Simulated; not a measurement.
# Sc_Sr (+1) in a 54-atom cell of SrO (Fm-3m)

Aim: the structure, spin and electronic states of Sc_Sr in SrO (Fm-3m) with charge +1. The model is a cell of 54 host atoms with 1 Sr taken out and 1 Sc put in.

Method: plane-wave PAW DFT, r2SCAN; relaxation and single points of a defect supercell at fixed charge in a uniform background.

## (1) Starting point

The cell holds 54 atoms: 26 Sr, 27 O and 1 Sc. Cell: a = 10.947 Å, b = 10.947 Å, c = 10.947 Å, α = 60.0°, β = 60.0°, γ = 60.0°. It derives from SrO (space group Fm-3m). Nearest the centre at fractional (0.500, 0.500, 0.500): Sc27 at 0.00 Å, O30 at 2.58 Å, O36 at 2.58 Å, O52 at 2.58 Å, O48 at 2.58 Å, O46 at 2.58 Å, O34 at 2.58 Å, Sr11 at 3.65 Å. The cell carries charge +1.

Known beforehand: the electronic dielectric constant, 3.86, and the static one, 21.43, computed on the host (DFPT, PBEsol, on the r2SCAN cell), and a cell off the functional's own equilibrium shifts the ionic part.

The cell's shortest repeat is 10.9 Å.

## (2) Geometry, r2SCAN

Each atom starts 0.05 Å or so off its site in a random direction: a symmetric start keeps its symmetry, and would miss off-centre moves and Jahn–Teller distortions. Forces are taken at one point at (¼, ¼, ¼). The cell holds 1 electron fewer than the neutral one, with a uniform background that keeps it neutral on the whole.

Contents of qp1.relax/input.yaml:

```yaml
crystal:
  lattice:
    - [0.0, 7.74040792, 7.74040792]
    - [7.74040792, 0.0, 7.74040792]
    - [7.74040792, 7.74040792, 0.0]
  atoms:
    - { symbol: Sr, position: [0.16666667, 0.16666667, 0.16666667] }
    - { symbol: O, position: [0.0, 0.0, 0.0] }
    - { symbol: Sr, position: [0.16666667, 0.16666667, 0.5] }
    - { symbol: O, position: [0.0, 0.0, 0.33333333] }
    - { symbol: Sr, position: [0.16666667, 0.16666667, 0.83333333] }
    - { symbol: O, position: [0.0, 0.0, 0.66666667] }
    - { symbol: Sr, position: [0.16666667, 0.5, 0.16666667] }
    - { symbol: O, position: [0.0, 0.33333333, 0.0] }
    - { symbol: Sr, position: [0.16666667, 0.5, 0.5] }
    - { symbol: O, position: [0.0, 0.33333333, 0.33333333] }
    - { symbol: Sr, position: [0.16666667, 0.5, 0.83333333] }
    - { symbol: O, position: [0.0, 0.33333333, 0.66666667] }
    - { symbol: Sr, position: [0.16666667, 0.83333333, 0.16666667] }
    - { symbol: O, position: [0.0, 0.66666667, 0.0] }
    - { symbol: Sr, position: [0.16666667, 0.83333333, 0.5] }
    - { symbol: O, position: [0.0, 0.66666667, 0.33333333] }
    - { symbol: Sr, position: [0.16666667, 0.83333333, 0.83333333] }
    - { symbol: O, position: [0.0, 0.66666667, 0.66666667] }
    - { symbol: Sr, position: [0.5, 0.16666667, 0.16666667] }
    - { symbol: O, position: [0.33333333, 0.0, 0.0] }
    - { symbol: Sr, position: [0.5, 0.16666667, 0.5] }
    - { symbol: O, position: [0.33333333, 0.0, 0.33333333] }
    - { symbol: Sr, position: [0.5, 0.16666667, 0.83333333] }
    - { symbol: O, position: [0.33333333, 0.0, 0.66666667] }
    - { symbol: Sr, position: [0.5, 0.5, 0.16666667] }
    - { symbol: O, position: [0.33333333, 0.33333333, 0.0] }
    - { symbol: Sc, position: [0.5, 0.5, 0.5] }
    - { symbol: O, position: [0.33333333, 0.33333333, 0.33333333] }
    - { symbol: Sr, position: [0.5, 0.5, 0.83333333] }
    - { symbol: O, position: [0.33333333, 0.33333333, 0.66666667] }
    - { symbol: Sr, position: [0.5, 0.83333333, 0.16666667] }
    - { symbol: O, position: [0.33333333, 0.66666667, 0.0] }
    - { symbol: Sr, position: [0.5, 0.83333333, 0.5] }
    - { symbol: O, position: [0.33333333, 0.66666667, 0.33333333] }
    - { symbol: Sr, position: [0.5, 0.83333333, 0.83333333] }
    - { symbol: O, position: [0.33333333, 0.66666667, 0.66666667] }
    - { symbol: Sr, position: [0.83333333, 0.16666667, 0.16666667] }
    - { symbol: O, position: [0.66666667, 0.0, 0.0] }
    - { symbol: Sr, position: [0.83333333, 0.16666667, 0.5] }
    - { symbol: O, position: [0.66666667, 0.0, 0.33333333] }
    - { symbol: Sr, position: [0.83333333, 0.16666667, 0.83333333] }
    - { symbol: O, position: [0.66666667, 0.0, 0.66666667] }
    - { symbol: Sr, position: [0.83333333, 0.5, 0.16666667] }
    - { symbol: O, position: [0.66666667, 0.33333333, 0.0] }
    - { symbol: Sr, position: [0.83333333, 0.5, 0.5] }
    - { symbol: O, position: [0.66666667, 0.33333333, 0.33333333] }
    - { symbol: Sr, position: [0.83333333, 0.5, 0.83333333] }
    - { symbol: O, position: [0.66666667, 0.33333333, 0.66666667] }
    - { symbol: Sr, position: [0.83333333, 0.83333333, 0.16666667] }
    - { symbol: O, position: [0.66666667, 0.66666667, 0.0] }
    - { symbol: Sr, position: [0.83333333, 0.83333333, 0.5] }
    - { symbol: O, position: [0.66666667, 0.66666667, 0.33333333] }
    - { symbol: Sr, position: [0.83333333, 0.83333333, 0.83333333] }
    - { symbol: O, position: [0.66666667, 0.66666667, 0.66666667] }
  host:
    repeats: [3, 3, 3]
    atoms:
      - { symbol: Sr, position: [0.5, 0.5, 0.5] }
      - { symbol: O, position: [0.0, 0.0, 0.0] }
total_charge: 1
basis:
  ecutwfc: 500
  xc_grid: 2
hamiltonian:
  xc: r2scan
  pseudopotentials: { kind: paw, paw: { folder: soft_1 } }
kpoints:
  mp_grid: { grid: [1, 1, 1], shift: [0.25, 0.25, 0.25] }
scf:
  occupations: { method: fixed }
  max_iter: 100
output:
  forces: true
  charged_corrections:
    epsilon: 3.86
    static_epsilon: 21.43
    defect_position: [0.5, 0.5, 0.5]
relax:
  f_tol: 0.02
  max_steps: 80
  random_displacement: { amplitude: 0.05, seed: 7683 }
checkpoint:
  write: "../qp1.relax.run"
  compress: false
  write_wavefunctions: true
  write_every: 100000
```

Run with:

```bash
> dft run input.yaml --threads 4 --pin off --max-ram 15073MiB --backend cpu --events-out ev --progress --plain --runs-dir out
```

Numbers of over 12 decimals in the logs are rounded to 6 here.

Output:

```text
[... repeated set-up lines and file paths are left out, and long positions are rounded to six places ...]
Engine: dft, x86_64-unknown-linux-gnu
Pseudopotentials: kind: paw
Pseudopotential: Sr, paw, valence charge 10, recommended cutoff 500 eV (meta_gga), soft_1/Sr.paw
Pseudopotential: O, paw, valence charge 6, recommended cutoff 500 eV (meta_gga), soft_1/O.paw
Pseudopotential: Sc, paw, valence charge 11, recommended cutoff 500 eV (meta_gga), soft_1/Sc.paw
Functional definition: r2SCAN
  parameter k0 = 0.174
  parameter k1 = 0.065
  parameter a1 = 4.9479
  exchange = r2scan_x(k0 = k0, k1 = k1, a1 = a1)
  correlation = r2scan_c
Crystal: 54 atoms, lattice volume = 927.516 Å³
Basis set: ecut = 500 eV, 23505 PW (Γ), exchange–correlation on 160×160×160 points (8 copies of the dense FFT grid, shifted against one another)
Bands: 270, of which v1, the nominal top of the filled ones, is band 216 counted from 1 (215 counted from 0)
Symmetry: 1 space group operations
k-points: 1
Non-local potential: Sr, projectors of the file, l = 0: 3, l = 1: 2, l = 2: 2
Non-local potential: O, projectors of the file, l = 0: 2, l = 1: 2, l = 2: 1
Non-local potential: Sc, projectors of the file, l = 0: 3, l = 1: 2, l = 2: 3, l = 3: 1
PAW form: soft (Blöchl's): semilocal exchange-correlation on the pseudo side does not see the compensation charge
PAW frozen core: Sr, regenerated for the run's functional (the file was generated under x = pbe(κ = 0.804, μ = 0.219515), c = pbe(β = 0.066725))
PAW frozen core: O, regenerated for the run's functional (the file was generated under x = pbe(κ = 0.804, μ = 0.219515), c = pbe(β = 0.066725))
PAW frozen core: Sc, regenerated for the run's functional (the file was generated under x = pbe(κ = 0.804, μ = 0.219515), c = pbe(β = 0.066725))
PAW one-centre angular grid: Sr, 302 points (default); XC on 160 Gauss nodes
PAW one-centre angular grid: O, 302 points (default); XC on 160 Gauss nodes
PAW one-centre angular grid: Sc, 590 points (default); XC on 224 Gauss nodes
Initial density: superposition of atomic densities (chi_scale 0.1, normalization cell, long waves kept (reshape's long-wave potential 0.10 eV rms))
Initial wavefunctions: pseudopotential atomic-orbital guess
Functional: x = r2scan, c = r2scan; τ floored in thin density (d = 2e-4 eV/Å³)
SCF iter   1: F=—  HF=-110026.721638 eV  |F-HF|=—  |Δ(HF+E_count)|=         —  Δρ=7.10e-2  dr2=4.41e1  dr2_τ=1.90e0  ethr=3.10e-3  ⟨swp⟩=16.0  Hψ=1008  notcnv=0  defer=54
preconditioner: auto → Resta (q_TF=auto, 2.402 Å⁻¹)  ε∞=3.2  [insulator: Δε(μ)=3.008 eV  Ē_g=15.800 eV  n_scr=228 (ndim 8)  ℏωp=23.5 eV  f_vac=0.000  ε∞_Penn≈3.2]
SCF iter   2: F=—  HF=-110023.978373 eV  |F-HF|=—  |Δ(HF+E_count)|=    2.74e0  Δρ=2.80e-2  dr2=1.08e1  dr2_τ=1.03e0  ethr=3.10e-3  ⟨swp⟩=5.0  Hψ=415  notcnv=0  defer=54
SCF iter   3: F=—  HF=-110023.806167 eV  |F-HF|=—  |Δ(HF+E_count)|=   1.72e-1  Δρ=1.62e-2  dr2=2.38e0  dr2_τ=2.14e-1  ethr=2.51e-3  ⟨swp⟩=4.0  Hψ=380  notcnv=0  defer=51
SCF iter   4: F=—  HF=-110024.420503 eV  |F-HF|=—  |Δ(HF+E_count)|=   6.14e-1  Δρ=7.18e-3  dr2=5.35e-1  dr2_τ=4.68e-2  ethr=5.52e-4  ⟨swp⟩=4.0  Hψ=448  notcnv=0  defer=51
SCF iter   5: F=—  HF=-110024.426521 eV  |F-HF|=—  |Δ(HF+E_count)|=   6.02e-3  Δρ=3.61e-3  dr2=1.20e-1  dr2_τ=1.29e-2  ethr=1.24e-4  ⟨swp⟩=5.0  Hψ=488  notcnv=0  defer=52
SCF iter   6: F=—  HF=-110024.420056 eV  |F-HF|=—  |Δ(HF+E_count)|=   6.47e-3  Δρ=8.37e-4  dr2=5.02e-3  dr2_τ=7.39e-4  ethr=2.78e-5  ⟨swp⟩=4.0  Hψ=414  notcnv=0  defer=52
SCF iter   7: F=—  HF=-110024.424022 eV  |F-HF|=—  |Δ(HF+E_count)|=   3.97e-3  Δρ=2.48e-4  dr2=4.55e-4  dr2_τ=4.25e-5  ethr=1.16e-6  ⟨swp⟩=3.0  Hψ=355  notcnv=0  defer=52
SCF iter   8: F=—  HF=-110024.424292 eV  |F-HF|=—  |Δ(HF+E_count)|=   2.70e-4  Δρ=1.66e-4  dr2=2.10e-4  dr2_τ=2.36e-5  ethr=1.05e-7  ⟨swp⟩=2.0  Hψ=406  notcnv=0  defer=52
SCF iter   9: F=-110024.424263 eV  HF=-110024.424268 eV  |F-HF|=5.04e-6  |Δ(HF+E_count)|=   2.48e-5  Δρ=3.24e-5  dr2=8.97e-6  dr2_τ=9.09e-7  ethr=2.31e-9  ⟨swp⟩=4.0  Hψ=1130  notcnv=0
SCF 1 converged in 9 iterations: F = -110024.424263 eV  dr2 = 8.97e-6
  greatest PAW one-centre occupation: 0.998 electrons in one spin orbital (limit 2), on the Sc atom at site 26 (counted from 0), in its partial waves of l = 0
relax step   1: F+E_penalty+E_count = -110024.42426260 eV  Δ(F+E_penalty+E_count) = +0.000e0 eV  max|allowed force component| = 2.160e0 eV/Å  Δτ_max = 0.0000 Å  (9 SCF iters, dr2 threshold 1.00e-5 eV, accepted)
[... the SCF cycles and remarks between the steps are left out from here to the last step ...]
relax step   2: F+E_penalty+E_count = -110026.34895655 eV  Δ(F+E_penalty+E_count) = -1.925e0 eV  max|allowed force component| = 9.901e-1 eV/Å  Δτ_max = 0.1999 Å  (6 SCF iters, dr2 threshold 1.00e-4 eV, accepted)
relax step   3: F+E_penalty+E_count = -110026.91412153 eV  Δ(F+E_penalty+E_count) = -5.652e-1 eV  max|allowed force component| = 5.454e-1 eV/Å  Δτ_max = 0.1289 Å  (6 SCF iters, dr2 threshold 6.13e-5 eV, accepted)
relax step   4: F+E_penalty+E_count = -110026.99293633 eV  Δ(F+E_penalty+E_count) = -7.881e-2 eV  max|allowed force component| = 2.013e-1 eV/Å  Δτ_max = 0.0785 Å  (5 SCF iters, dr2 threshold 6.25e-5 eV, accepted)
relax step   5: F+E_penalty+E_count = -110027.01119772 eV  Δ(F+E_penalty+E_count) = -1.826e-2 eV  max|allowed force component| = 1.062e-2 eV/Å  Δτ_max = 0.0230 Å  (5 SCF iters, dr2 threshold 5.52e-6 eV, accepted)
iter 1 solved again at ethr=8.98e-10 eV; its pass at ethr=3.10e-3 eV (dr2=3.88e-6 eV) is discarded
SCF iter   1: F=—  HF=-110027.011197 eV  |F-HF|=—  |Δ(HF+E_count)|=         —  Δρ=2.13e-5  dr2=3.88e-6  dr2_τ=5.04e-7  ethr=8.98e-10  ⟨swp⟩=1.0  Hψ=656  notcnv=0  defer=51
SCF iter   2: F=—  HF=-110027.011198 eV  |F-HF|=—  |Δ(HF+E_count)|=   6.83e-7  Δρ=1.25e-5  dr2=1.44e-6  dr2_τ=1.00e-7  ethr=8.98e-10  ⟨swp⟩=2.0  Hψ=294  notcnv=0  defer=51
SCF iter   3: F=—  HF=-110027.011199 eV  |F-HF|=—  |Δ(HF+E_count)|=   8.20e-7  Δρ=9.76e-6  dr2=7.88e-7  dr2_τ=8.84e-8  ethr=3.34e-10  ⟨swp⟩=2.0  Hψ=412  notcnv=0  defer=51
SCF iter   4: F=-110027.011198 eV  HF=-110027.011198 eV  |F-HF|=1.50e-9  |Δ(HF+E_count)|=   8.12e-8  Δρ=8.35e-7  dr2=4.80e-9  dr2_τ=6.44e-10  ethr=2.31e-11  ⟨swp⟩=3.0  Hψ=1083  notcnv=0
SCF 6 converged in 4 iterations: F = -110027.011198 eV  dr2 = 4.80e-9
relax step   6: F+E_penalty+E_count = -110027.01119845 eV  Δ(F+E_penalty+E_count) = -7.331e-7 eV  max|allowed force component| = 1.035e-2 eV/Å  Δτ_max = 0.0000 Å  (4 SCF iters, accepted)
NSCF: frozen V_eff on 1 k-points
the band table was solved once a step of the walk had ended and its energy, with any forces and stress, was formed, with the checks that follow a solve (1448 applications of the Hamiltonian). They found nothing against the state; [...]
iter 1 solved again at ethr=1.14e-12 eV; its pass at ethr=3.10e-3 eV (dr2=4.93e-9 eV) is discarded
SCF iter   1: F=—  HF=-110027.011198 eV  |F-HF|=—  |Δ(HF+E_count)|=         —  Δρ=8.38e-7  dr2=4.83e-9  dr2_τ=6.48e-10  ethr=1.14e-12  ⟨swp⟩=2.0  Hψ=957  notcnv=0
SCF iter   2: F=-110027.011198 eV  HF=-110027.011198 eV  |F-HF|=8.73e-10  |Δ(HF+E_count)|=   1.46e-9  Δρ=4.54e-7  dr2=1.58e-9  dr2_τ=1.27e-10  ethr=1.12e-12  ⟨swp⟩=3.0  Hψ=633  notcnv=0
SCF 7 converged in 2 iterations: F = -110027.011198 eV  dr2 = 1.58e-9
NSCF: frozen V_eff on 1 k-points
the band table was solved once a step of the walk had ended and its energy, with any forces and stress, was formed, with the checks that follow a solve (954 applications of the Hamiltonian). They found nothing against the state; [...]
SCF converged after 2 iterations
Free energy (F): -110027.011198 eV
Harris-Foulkes:  -110027.011198 eV  (|F-HF|=8.73e-10)
Internal energy: -110027.011198 eV  (E = F + TS)
E sigma→0 (E₀):  -110027.011198 eV
Fermi energy:    7.413692 eV
--- Per-component energies (eV) ---
  E_band       = -2066.564379
  E_kinetic    = 10893.747141
  E_local      = -24482.776561  (includes V_loc(G=0)·N_el)
  E_nonlocal   = 7575.499897
  E_hartree    = 6701.523007
  E_xc         = -6331.928664
  E_vxc        = -7373.045817  (∫ρ·V_xc dr)
  E_paw        = -75943.430859  (= ΣΔE_a)
  E_vpaw       = -2508.212518  (= ΣTr[D̂ρ^β])
  E_aug_tail   = 0.007348  (compensation charges beyond the density's cutoff)
  E_vtau       = 425.170091  (kinetic-family band-sum trace: ∫τ·v_τ [+ j·A + Jᵃ·Aᵃ] dr)
  E_ewald      = -28434.754665
  E_core_change = -4.897843  (= ΣΔE_core)
  E_smearing   = -0.000000  (= −TS)
  E_closure    = -0.000000  (closes the sum)
  E_deformation_potential = 18.443174  (in the stress; not in F)
  Σ components = -110027.011198   (vs F -110027.011198, Δ=0.00e0)
--- Forces (eV/Å), atoms counted from 1 ---
  atom   1  Sr    -0.00164315    -0.00047038    -0.00331208
  atom   2  O     -0.00185476     0.00498793    -0.00251899
  [... 6 atoms left out ...]
  atom   9  Sr    -0.00009305    -0.00543554    -0.00248378
  [... 1 atom left out ...]
  atom  11  Sr     0.00351757    -0.00041517     0.00144007
  [... 3 atoms left out ...]
  atom  15  Sr    -0.00100448    -0.00437265     0.00175113
  [... 11 atoms left out ...]
  atom  27  Sc    -0.00075289     0.00177885    -0.00010714
  [... 2 atoms left out ...]
  atom  30  O     -0.00175069     0.00352220    -0.00358858
  [... 3 atoms left out ...]
  atom  34  O     -0.00097555    -0.00215038     0.00030769
  [... 1 atom left out ...]
  atom  36  O      0.00018849     0.00094331    -0.00230662
  [... 9 atoms left out ...]
  atom  46  O     -0.00095143    -0.00059392     0.00405167
  [... 1 atom left out ...]
  atom  48  O     -0.00411975    -0.00244694     0.00156346
  [... 3 atoms left out ...]
  atom  52  O      0.00197235     0.00075483     0.00108048
  [... 2 atoms left out ...]
  max |Σ_I F_I| component: 5.65e-3 eV/Å
--- Charged-cell corrections in eV (Makov–Payne, q = +1.000 e, ε = 21.430) ---
  F (periodic)     = -110027.011198  (uncorrected; the corrections below are reported, never added to it)
  E_corr1          = +0.099502  (monopole, q²α_M/2εL)
  F Makov-Payne    = -110026.911696  (F + E_corr1; no measured alignment; for a localised charge, not one spread in a band: unchecked)
  no potential alignment in this run, which stands beside a crystal: run the host's input off dft write-host-input, and read the two finished runs by dft place-levels (neither reads a slab, a wire or a sheet, whose cell leaves a vacuum)
--- Band table (eV) ---
  k-point 0: bands = ["-42.1056", "-26.1174", "-26.0683", "-26.0667", [... 262 left out ...] "15.2922", "15.2923", "15.3800", "15.5601"]
--- Relaxed structure (6 steps of the walk, 6 accepted, 0 SCFs on fresh bases) ---
  F+E_penalty+E_count = -110027.01119845 eV   max|allowed force component| = 1.035e-2 eV/Å
  atoms:
    - { symbol: Sr, position: [0.167827, 0.165669, 0.167289] }
    - { symbol: O, position: [0.000665, -0.001086, 0.000237] }
    [... 6 atoms left out ...]
    - { symbol: Sr, position: [0.170423, 0.498683, 0.500369] }
    [... 1 atom left out ...]
    - { symbol: Sr, position: [0.170430, 0.498714, 0.830632] }
    [... 3 atoms left out ...]
    - { symbol: Sr, position: [0.170428, 0.829004, 0.500434] }
    [... 11 atoms left out ...]
    - { symbol: Sc, position: [0.500567, 0.498831, 0.500197] }
    [... 2 atoms left out ...]
    - { symbol: O, position: [0.354588, 0.352702, 0.646469] }
    [... 3 atoms left out ...]
    - { symbol: O, position: [0.354785, 0.644699, 0.354407] }
    [... 1 atom left out ...]
    - { symbol: O, position: [0.354583, 0.644866, 0.646412] }
    [... 9 atoms left out ...]
    - { symbol: O, position: [0.646862, 0.352534, 0.354323] }
    [... 1 atom left out ...]
    - { symbol: O, position: [0.647190, 0.352196, 0.646906] }
    [... 3 atoms left out ...]
    - { symbol: O, position: [0.646908, 0.644804, 0.354109] }
    [... 2 atoms left out ...]
```

The job ended after 53 s (4 threads of Intel Xeon 6975P-C (Granite Rapids), shared host; peak memory 2.4 GiB).

Relaxation path:

```csv
step,energy less that of the first step (eV),largest force component (eV/Å)
1,0.0000,2.1605
2,-1.9247,0.9901
3,-2.4899,0.5454
4,-2.5687,0.2013
5,-2.5869,0.0106
6,-2.5869,0.0104
```

The atoms that moved most (Å, from the sites as typed, ahead of the random displacement, the mean shift of all atoms taken out):

```csv
atom,dx,dy,dz,length
O34,0.000,0.321,0.000,0.321
O30,0.001,0.000,0.319,0.319
O46,0.318,0.001,0.000,0.318
O36,-0.318,-0.001,0.000,0.318
O52,-0.001,0.000,-0.318,0.318
O48,0.000,-0.312,-0.001,0.312
Sr45,0.000,-0.024,-0.024,0.034
Sr23,0.000,-0.023,0.025,0.034
```

The largest force component ends at 0.0104 eV/Å, within the tolerance of 0.02 eV/Å. The energy fell by 2.59 eV, counted from the randomly displaced start.

Neighbours of Sc27 at the end:

```csv
atom,distance (Å)
O34,2.257
O30,2.261
O46,2.262
O36,2.262
O52,2.263
O48,2.271
Sr31,3.614
Sr9,3.614
Sr15,3.614
Sr25,3.614
Sr21,3.615
Sr11,3.616
Sr33,3.616
Sr43,3.616
Sr23,3.616
Sr29,3.617
```

(Continued in part 2 of 2.)

[Logs are printed without paths, hosts, clocks, repeated set-up lines and the standing remarks that a program may print on its own settings, such as how far it seeks lower states.]

[Hosts, paths, dates, database ids (printed as entryN), source tags and the programs' standing remarks are cut or masked in the printed files.]

[A defect's name tells the site on which it was built; relaxed atoms can leave that site.]

[For some hosts the program warned that the k-mesh of the response run may be too coarse for force constants and the static dielectric constant; such warnings are not shown here.]
